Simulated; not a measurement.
# The GaP/InP superlattice along [001]: levels across the interface, part 2 of 2

Wanted: how the levels line up in the GaP/InP superlattice along [001]. Spin–orbit coupling is left out of the bands throughout.

DFT, LDA, plane-wave PAW, default files, scalar-relativistic.

So far: Starting point; Relaxation; Layer-resolved bands, DOS and potential.

**3. Layer-resolved bands, DOS and potential (continued)**

Simulated valence spectra by photon energy, shown to 13 eV, since a deeper line would dwarf them at some energies; the 100 % can be that line's tail at the edge; this run's widths, added to any smearing of the DOS itself: Gaussian 0.45 eV, Lorentzian 0.2 eV plus 0.03 an eV of depth. Intensity against binding energy, zero at the valence-band maximum; values in % of the maximum within 13 eV:

```csv
binding energy (eV),21.2 eV,40.8 eV,150 eV,1486.7 eV,5414.7 eV
-1.0,1.73,1.33,2.98,1.40,1.16
-0.5,3.07,1.82,4.36,1.81,1.52
0.0,10.5,4.34,11.9,3.71,2.99
0.5,31.7,11.1,32.4,9.11,7.69
1.0,61.0,19.9,58.9,16.8,15.5
1.5,85.2,26.5,79.1,23.4,23.0
2.0,97.3,29.7,87.6,27.4,28.9
2.5,99.2,30.4,88.2,29.6,34.2
3.0,84.8,26.4,74.9,27.0,33.1
3.5,69.6,22.9,62.9,24.8,32.4
4.0,44.9,16.7,44.4,19.1,26.6
4.5,22.1,12.1,29.0,15.5,25.7
5.0,21.5,13.7,31.9,18.8,34.8
5.5,29.7,17.9,43.7,26.5,54.2
6.0,35.4,20.6,52.0,32.0,68.2
6.5,30.7,19.1,47.7,30.3,62.1
7.0,14.0,11.2,25.8,16.8,31.0
7.5,4.52,6.82,13.0,8.79,11.7
8.0,2.90,7.08,11.9,8.53,9.35
8.5,3.29,9.44,14.5,11.3,12.4
9.0,7.27,18.4,25.2,22.2,27.7
9.5,19.3,41.2,54.9,51.5,71.3
10.0,26.2,53.4,75.7,68.9,99.5
10.5,21.7,47.4,70.8,62.2,89.7
11.0,13.4,39.9,60.2,51.6,70.1
11.5,-,37.4,54.8,46.3,55.1
12.0,-,41.2,56.1,47.3,44.7
12.5,-,56.1,67.5,59.4,41.4
```

Maxima picked by a test of local sharpness, so broad peaks and shoulders can be missing; peaks within 0.45 eV of a curve's cut are left out. Valence peaks, by row:

```csv
photon energy (eV),binding energy (eV),height (% of the maximum within 13 eV),main shell,its share (%)
21.2,9.999,26.22,In 5p,32.64
21.2,5.899,35.66,P 3p,78.44
21.2,2.399,100,P 3p,69.57
40.8,14.3,1207,In 4d,95.38
40.8,9.999,53.48,P 3s,57.22
40.8,5.899,20.66,P 3p,39.72
40.8,2.399,30.63,P 3p,66.63
150,14.85,2391,Ga 3d,99.19
150,10.1,76.26,P 3s,59.62
150,5.949,52.19,P 3p,58.84
150,2.349,89.1,P 3p,86.05
1487,14.4,1187,In 4d,80.85
1487,10.05,69.09,P 3s,56.12
1487,5.949,32.1,In 5s,31.86
1487,2.499,29.69,P 3p,37.37
5415,14.35,639.2,In 4d,91.62
5415,10.05,100,P 3s,63.68
5415,5.949,68.52,In 5s,50.95
5415,2.599,34.47,In 5p,28.45
```

The planar mean, electrostatic potential oscillates, so the rows of the table below give means over windows of 1 Å about each position, cut where the curve ends. Its maxima inside the range that stand out by 2 % of the span (Å: eV): 2.7: -2.57, 5.3: -2.56, 7.5: -2.56, 9.8: -2.37, 11.5: -2.49, 12.8: -2.46, 14.5: -2.39, 15.9: -2.40, 17.6: -2.45, 19.0: -2.52, 20.6: -2.40. Its minima: 1.3: -5.96, 3.8: -6.00, 6.4: -5.95, 9.1: -5.79, 10.6: -5.67, 12.1: -5.54, 13.6: -5.67, 15.2: -5.58, 16.8: -5.68, 18.3: -5.55, 19.7: -5.67, 21.3: -5.79.

From the valence-band maximum. Planar mean, electrostatic potential against z; means over each step:

```csv
z (Å),"planar mean, electrostatic potential (eV)"
0,-2.65
1,-4.92
2,-3.21
3,-3.09
4,-5.01
5,-2.63
6,-4.24
7,-3.91
8,-2.71
9,-4.94
10,-3.71
11,-4.27
12,-4.55
13,-3.62
14,-4.44
15,-4.43
16,-3.57
17,-4.62
18,-4.30
19,-3.57
20,-4.76
21,-4.26
22,-3.51
```

Shapes are the site's partial DOS without matrix elements, which overweights lines from ligand s bands. The intensity by emission energy less the core level's binding energy, zero at the valence-band maximum; read off at these points; 7 of 10 lines; values in % of the unpolarised maximum:

```csv
emission energy less the core level's binding energy (eV),Ga K-beta valence,"Ga K-beta valence, E along x","Ga K-beta valence, E along y","Ga K-beta valence, E along z",Ga L3-N1,P K-beta,"P K-beta, E along x"
-16.0,4.04,4.15,4.15,3.82,1.58,0.805,0.799
-15.0,6.04,6.21,6.22,5.69,2.76,2.73,2.70
-14.0,8.14,8.39,8.40,7.63,4.18,2.79,2.75
-13.0,13.3,13.7,13.7,12.4,10.4,1.22,1.21
-12.0,25.5,26.4,26.4,23.7,28.1,1.82,1.82
-11.0,41.8,43.1,43.1,39.1,39.4,3.28,3.26
-10.3,47.5,49.0,49.0,44.5,35.8,3.81,3.78
-10.0,46.1,47.5,47.5,43.3,29.7,3.64,3.60
-9.0,29.3,30.0,30.0,28.0,13.0,2.63,2.63
-8.0,20.6,20.9,20.9,20.0,17.6,4.39,4.43
-7.0,25.8,25.9,25.9,25.5,71.8,18.8,19.1
-6.0,33.8,34.5,34.5,32.6,77.2,38.9,37.6
-5.0,43.4,44.4,44.4,41.4,35.5,28.6,28.3
-4.0,73.5,74.6,74.6,71.4,23.0,46.8,46.7
-3.0,98.3,99.8,99.9,95.3,19.1,83.8,83.6
-2.7,100.0,101,101,97.3,17.2,92.9,92.2
-2.0,91.3,91.7,91.7,90.4,12.1,99.6,99.2
-1.0,56.8,55.9,55.9,58.6,5.60,69.1,71.1
0.0,26.3,25.8,25.8,27.3,2.28,18.8,20.4
1.0,13.1,12.9,12.9,13.3,1.34,4.59,4.76
```

Window up to 3.5 eV. Shell moments, by row:

```csv
element,shell,occupied states an atom,centre of occupied part (eV),rms width of occupied part (eV),centre up to the window's top (eV),rms width up to the window's top (eV)
Ga,4s,1.1,-7.378,2.81,-4.392,5.112
Ga,4p,1.909,-5.136,3.632,-3.069,4.62
Ga,3d,9.984,-14.78,0.8143,-14.77,0.9116
P,3s,1.353,-9.623,2.702,-7.3,5.352
P,3p,3.726,-3.301,2.409,-2.512,3.026
In,5s,1.025,-6.57,2.783,-3.44,4.91
In,5p,1.753,-4.943,3.683,-2.739,4.623
In,4d,9.973,-14.18,1.072,-14.17,1.183
```

Recipe: projected DOS times atomic cross section and asymmetry factor (linear light, 0° from the polarisation), occupied states only, Fermi edge at 300 K, a Lorentzian width of 0.2 eV growing by 0.03 eV per eV of binding energy, and a resolution of 0.45 eV. Curves are cut 10 eV under the photon energy, above any shell that the free atom's threshold puts out of reach, or at the lower edge of the window: 11.2 eV at 21.2 eV, 16.8 eV at 40.8 eV, 16.8 eV at 150 eV, 16.8 eV at 1486.7 eV and 16.8 eV at 5414.7 eV. Matrix elements of the solid and inelastic losses aren't modelled, nor non-dipole terms, which matter above 3 keV.

Share of each shell in the spectrum's area (%), by photon energy:

```csv
shell,21.2 eV,40.8 eV,150 eV,1486.7 eV,5414.7 eV
Ga 4s,0.2,0.6,0.6,1.7,7.2
Ga 4p,15.6,0.4,0.3,0.9,1.4
Ga 3d,0.0,8.7,85.3,25.9,9.3
P 3s,4.2,4.6,3.7,5.3,13.5
P 3p,64.8,4.3,8.6,2.1,1.2
In 5s,0.0,0.3,0.4,1.3,7.1
In 5p,15.1,0.5,0.1,1.0,3.2
In 4d,0.0,80.5,0.9,61.8,57.2
```

Cross sections used, in Mb an electron:

```csv
shell,21.2 eV,40.8 eV,150 eV,1486.7 eV,5414.7 eV
Ga 4s,0.0091,0.067,0.022,5.8e-4,4.1e-5
Ga 4p,0.35,0.035,0.0076,2.1e-4,6.6e-6
Ga 3d,-,0.40,0.57,0.0015,1.1e-5
P 3s,0.075,0.21,0.054,7.5e-4,3.1e-5
P 3p,0.40,0.15,0.052,1.6e-4,2.0e-6
In 5s,0.0079,0.041,0.016,5.0e-4,4.3e-5
In 5p,0.37,0.050,0.0050,2.4e-4,1.4e-5
In 4d,-,2.9,0.037,0.0031,5.7e-5
```

Regions along c: GaP middle from 2.6 to 6.6 Å, InP middle from 13.7 to 18.0 Å.

The largest force component on a free atom is 0.006 eV/Å, so the atoms are at rest for these settings too.

**4. An end member: GaP**

System of this step: GaP. It takes space group I-4m2 (No. 119, tetragonal). Conventional cell: a = 3.927 Å, b = 3.927 Å, c = 5.242 Å, α = 90.00°, β = 90.00°, γ = 90.00°. Nearest to Ga lie 4 P at 2.36 Å. Nearest to P lie 4 Ga at 2.36 Å. Farther neighbours are not listed.

The pure end member fixes one end of the scale.

input.yaml

```yaml
crystal:
  lattice:
    - [3.9266523443, 0.0, 0.0]
    - [0.0, 3.9266523443, 0.0]
    - [0.0, 0.0, 5.2422100222]
  atoms:
    - { symbol: Ga, position: [0.0, 0.0, 0.0] }
    - { symbol: P, position: [0.5, 0.0, 0.25] }
    - { symbol: Ga, position: [0.5, 0.5, 0.5] }
    - { symbol: P, position: [0.0, 0.5, 0.75] }
kpoints:
  mp_grid: { grid: [8, 8, 6] }
scf:
  occupations: { method: fermi_dirac, width: 0.02 }
  n_extra_bands: 8
hamiltonian:
  xc: lda
  pseudopotentials: { kind: paw }
output:
  forces: true
  stress: true
  write_potential: true
  volumetric_format: []
  dos:
    projected: true
    de: 0.05
    e_range: [-30, 12]
    nscf_kmesh: { grid: [12, 12, 8] }
```

The run is started by

```console
$ dft run input.yaml --threads 3 --pin off --max-ram 8192MiB --backend cpu --events-out ev --progress --plain --runs-dir out
```

Run time: 13 s. Hardware: 3 threads of Intel Xeon at 2.80GHz (Skylake/Cascade Lake), shared host; peak memory 0.45 GiB; 30 s of CPU time.

This step gave:

| Item | Value |
| --- | --- |
| free energy | -8867.4741 eV |
| Fermi energy | 7.504 eV |
| symmetry operations | 16 |
| pressure | -2.682 GPa |
| gap on the k-mesh | 0.9051 eV |
| share of occupied states in no projected shell | 0.0026 of the occupied states in the window |

The DOS has structure finer than the step of the table below, so its rows give means over 1 eV, whole bins alone (the curve runs from -16.5 to 5.62 eV). Peaks (eV: height): total -14.8: 85.7; P 3p -6.7: 2.05, -2.6: 2.15, 2.5: 0.948, 4.2: 1.07; Ga 4p -2.6: 1.01, 2.5: 1.03, 4.2: 2.29, 5.2: 1.54; P 3s -15.0: 1.04, -9.9: 1.46, -6.6: 0.219, 2.5: 0.459; Ga 4s -10.6: 0.385, -6.7: 1.98, 2.5: 0.817.

DOS against E, zero at the valence-band maximum; means over each step; values in states/eV/cell:

```csv
E (eV),total,P 3p,Ga 4p,P 3s,Ga 4s,Ga 3d
-15,20.0,0.0800,0.0268,0.109,0.00651,19.8
-14,0,0,0,0,0,0
-13,0.0407,6.1e-4,0.00304,0.0195,0.0171,2.1e-4
-12,0.633,0.0257,0.125,0.279,0.189,0.0107
-11,1.48,0.0650,0.359,0.710,0.291,0.0427
-10,1.85,0.0449,0.508,1.06,0.166,0.0655
-9,0.00347,1.3e-5,0.00100,0.00228,3.9e-5,1.3e-4
-8,0,0,0,0,0,0
-7,1.45,0.628,0.126,0.0614,0.619,0.00445
-6,1.39,0.596,0.161,0.141,0.473,0.00836
-5,0.587,0.263,0.0709,0.0903,0.154,0.00536
-4,1.63,0.922,0.513,0.0687,0.104,0.00965
-3,2.65,1.63,0.822,0.0678,0.108,0.0150
-2,2.78,1.87,0.772,0.0389,0.0588,0.0197
-1,1.43,1.06,0.315,0.0121,0.0172,0.0133
0,0.0910,0.0751,0.0129,4.4e-4,4.9e-4,0.00109
1,0.107,0.0201,0.0397,0.0151,0.0207,3.4e-4
2,2.04,0.465,0.605,0.297,0.451,0.00532
3,2.39,0.671,0.651,0.267,0.482,0.00552
4,2.85,0.636,1.32,0.192,0.210,0.00437
5,2.75,0.657,1.24,0.0901,0.146,0.00393
```

From the valence-band maximum. Planar mean, electrostatic potential against z:

```csv
z (Å),"planar mean, electrostatic potential (eV)"
0.00,-2.56
0.29,-2.56
0.44,-2.60
0.73,-3.46
1.02,-5.11
1.16,-5.77
1.46,-5.77
1.75,-4.26
1.89,-3.46
2.18,-2.60
2.48,-2.56
2.62,-2.56
2.91,-2.56
3.20,-2.87
3.35,-3.46
3.64,-5.11
3.93,-6.00
4.08,-5.77
4.37,-4.26
4.66,-2.87
4.81,-2.60
5.10,-2.56
```

Recipe: projected DOS times atomic cross section and asymmetry factor (linear light, 0° from the polarisation), occupied states only, Fermi edge at 20 K, a Lorentzian width of 0.2 eV growing by 0.08 eV per eV of binding energy, and a resolution of 0.6 eV. Curves are cut 10 eV under the photon energy, above any shell that the free atom's threshold puts out of reach, or at the lower edge of the window: 11.2 eV at 21.2 eV, 16.5 eV at 100 eV, 16.5 eV at 1486.7 eV, 16.5 eV at 5414.7 eV and 16.5 eV at 9251.7 eV. Matrix elements of the solid and inelastic losses aren't modelled, nor non-dipole terms, which matter above 3 keV.

How the area divides among the shells (%):

```csv
shell,21.2 eV,100 eV,1486.7 eV,5414.7 eV,9251.7 eV
Ga 4s,0.4,1.0,5.2,28.7,43.3
Ga 4p,31.4,0.2,2.9,5.7,5.0
Ga 3d,0.0,88.8,80.6,36.8,18.4
P 3s,4.0,3.0,8.1,26.4,31.7
P 3p,64.2,7.1,3.2,2.4,1.5
```

**5. An end member: InP**

System of this step: InP. It takes space group I-4m2 (No. 119, tetragonal). The conventional cell has a = 3.927 Å, b = 3.927 Å, c = 6.119 Å, α = 90.00°, β = 90.00°, γ = 90.00°. Nearest to In lie 4 P at 2.49 Å. P has 4 In at 2.49 Å nearest. Farther neighbours are not listed.

input.yaml, the sections that differ from step 4:

```yaml
crystal:
  lattice:
    - [3.9266523443, 0.0, 0.0]
    - [0.0, 3.9266523443, 0.0]
    - [0.0, 0.0, 6.1190207951]
  atoms:
    - { symbol: In, position: [0.0, 0.0, 0.0] }
    - { symbol: P, position: [0.5, 0.0, 0.25] }
    - { symbol: In, position: [0.5, 0.5, 0.5] }
    - { symbol: P, position: [0.0, 0.5, 0.75] }
# kpoints, scf, hamiltonian, output: as in step 4
```

It took 15 s on 3 threads; peak memory 0.47 GiB; 34 s of CPU time.

This step gave:

```yaml
free_energy: -12366.9629 eV
fermi_energy: 8.089 eV
pressure: 3.469 GPa
gap_on_the_k_mesh: 0.5970 eV
share_of_occupied_states_in_no_projected_shell: 0.0023 of the occupied states in the window
```

Maxima picked by a test of local sharpness, so broad peaks and shoulders can be missing; peaks within 0.45 eV of a curve's cut are left out. Valence peaks, by row:

```csv
photon energy (eV),binding energy (eV),height (% of the maximum within 13 eV),main shell,its share (%)
21.2,9.889,24.85,In 5p,64.1
21.2,5.989,52.39,P 3p,82.06
21.2,2.339,98.54,P 3p,72.99
21.2,1.939,100,P 3p,75.38
40.8,14.44,1342,In 4d,99.89
40.8,9.989,30.65,In 4d,72.89
40.8,5.989,12.87,P 3p,44.58
40.8,1.939,16.54,P 3p,60.81
250,14.44,1328,In 4d,99.46
250,9.939,58.97,P 3s,53.5
250,5.989,49.11,P 3p,59.22
250,1.939,61.12,P 3p,83.41
1487,14.44,1332,In 4d,99.7
1487,9.939,51.29,P 3s,44.33
1487,5.989,28.86,In 5s,49.43
1487,2.339,22.48,P 3p,41.94
5415,14.44,1306,In 4d,99.33
5415,9.989,96.62,P 3s,52.18
5415,5.989,86.06,In 5s,77.19
```

From the valence-band maximum. The planar mean, electrostatic potential by z:

```csv
z (Å),"planar mean, electrostatic potential (eV)"
0.00,-5.81
0.27,-5.25
0.41,-4.57
0.68,-2.93
0.82,-2.53
1.09,-3.68
1.22,-4.66
1.50,-5.70
1.63,-5.60
1.90,-4.19
2.04,-3.20
2.31,-2.66
2.45,-3.30
2.72,-4.94
2.86,-5.49
3.13,-5.77
3.26,-5.49
3.54,-4.17
3.67,-3.30
3.94,-2.59
4.08,-3.20
4.35,-5.07
4.49,-5.60
4.76,-5.38
4.90,-4.66
5.17,-2.82
5.30,-2.53
5.58,-3.73
5.71,-4.57
5.98,-5.67
```

Recipe: projected DOS times atomic cross section and asymmetry factor (unpolarised light, 54.7° from the beam), occupied states only, Fermi edge at 300 K, a Lorentzian width of 0.05 eV growing by 0.05 eV per eV of binding energy, and a resolution of 0.1 eV. Curves are cut 10 eV under the photon energy, above any shell that the free atom's threshold puts out of reach, or at the lower edge of the window: 11.2 eV at 21.2 eV, 16.2 eV at 40.8 eV, 16.2 eV at 250 eV, 16.2 eV at 1486.7 eV and 16.2 eV at 5414.7 eV. Matrix elements of the solid and inelastic losses aren't modelled, nor non-dipole terms, which matter above 3 keV.

How the area divides among the shells (%):

```csv
shell,21.2 eV,40.8 eV,250 eV,1486.7 eV,5414.7 eV
In 5s,0.3,0.1,1.1,1.5,6.5
In 5p,28.0,0.3,0.7,1.3,3.6
In 4d,0.0,96.6,85.5,92.3,82.4
P 3s,3.9,1.0,4.0,3.1,6.3
P 3p,67.7,1.9,8.8,1.8,1.2
```

Cross sections used, in Mb an electron:

```csv
shell,21.2 eV,40.8 eV,250 eV,1486.7 eV,5414.7 eV
In 5s,0.0079,0.041,0.0085,5.0e-4,4.3e-5
In 5p,0.37,0.050,0.0032,2.4e-4,1.4e-5
In 4d,-,2.9,0.070,0.0031,5.7e-5
P 3s,0.075,0.21,0.023,7.5e-4,3.1e-5
P 3p,0.40,0.15,0.019,1.6e-4,2.0e-6
```

**6. Outcome**

- valence top of InP above that of GaP: +0.13 eV (mean potential over one period in the middle of each side, tied to the strained bulks)
- gaps of the strained bulks: GaP 0.91 eV, InP 0.60 eV

**Reading.** The valence top of InP above that of GaP comes to +0.13 eV. Step by step: the mean potential in the middle of the GaP side and of the InP side, each less its bulk's mean potential counted from that bulk's valence top, puts the two valence tops at -0.00 and +0.13 eV on the superlattice's scale. A full set of core levels wasn't obtained in this session. At 21.2 eV the valence spectrum has its highest listed peaks within 10.8 eV at 2.4 eV (P 3p), 5.9 eV (P 3p) and 10.0 eV (mixed, In 5p leading). At 1486.7 eV the valence spectrum has its highest listed peaks within 13 eV at 2.5 eV (mixed, P 3p leading), 5.9 eV (mixed, In 5s leading) and 10.0 eV (P 3s), and the deeper In 4d line at 14.4 eV is higher still (without the spin–orbit splitting that a measurement shows). The shell named is the one with most of the intensity, cross sections included, not always the one with most states there. In the main run, from 1486.7 eV towards hard X-rays the P 3s share grows by 8 points, as its cross section falls more slowly with photon energy than those of the shells it gains on. Semilocal functionals put filled localised shells such as Ga 3d too near the top of the filled states. Spin–orbit coupling is left out, which matters for the heavy atoms here. The offset carries the semilocal error of both valence tops and lacks spin–orbit coupling, and each side is only a few planes thick. Semilocal gaps are too small as a rule.

[Logs are printed without paths, hosts, clocks, repeated set-up lines and the standing remarks that a program may print on its own settings, such as how far it seeks lower states.]

[Hosts, paths, dates, database ids (printed as entryN), source tags and the programs' standing remarks are cut or masked in the printed files.]

[Maps of the electrostatic potential energy from the program leave out the sawtooth potential of an applied field or a dipole correction, so their vacuum need not be flat; work functions include it.]
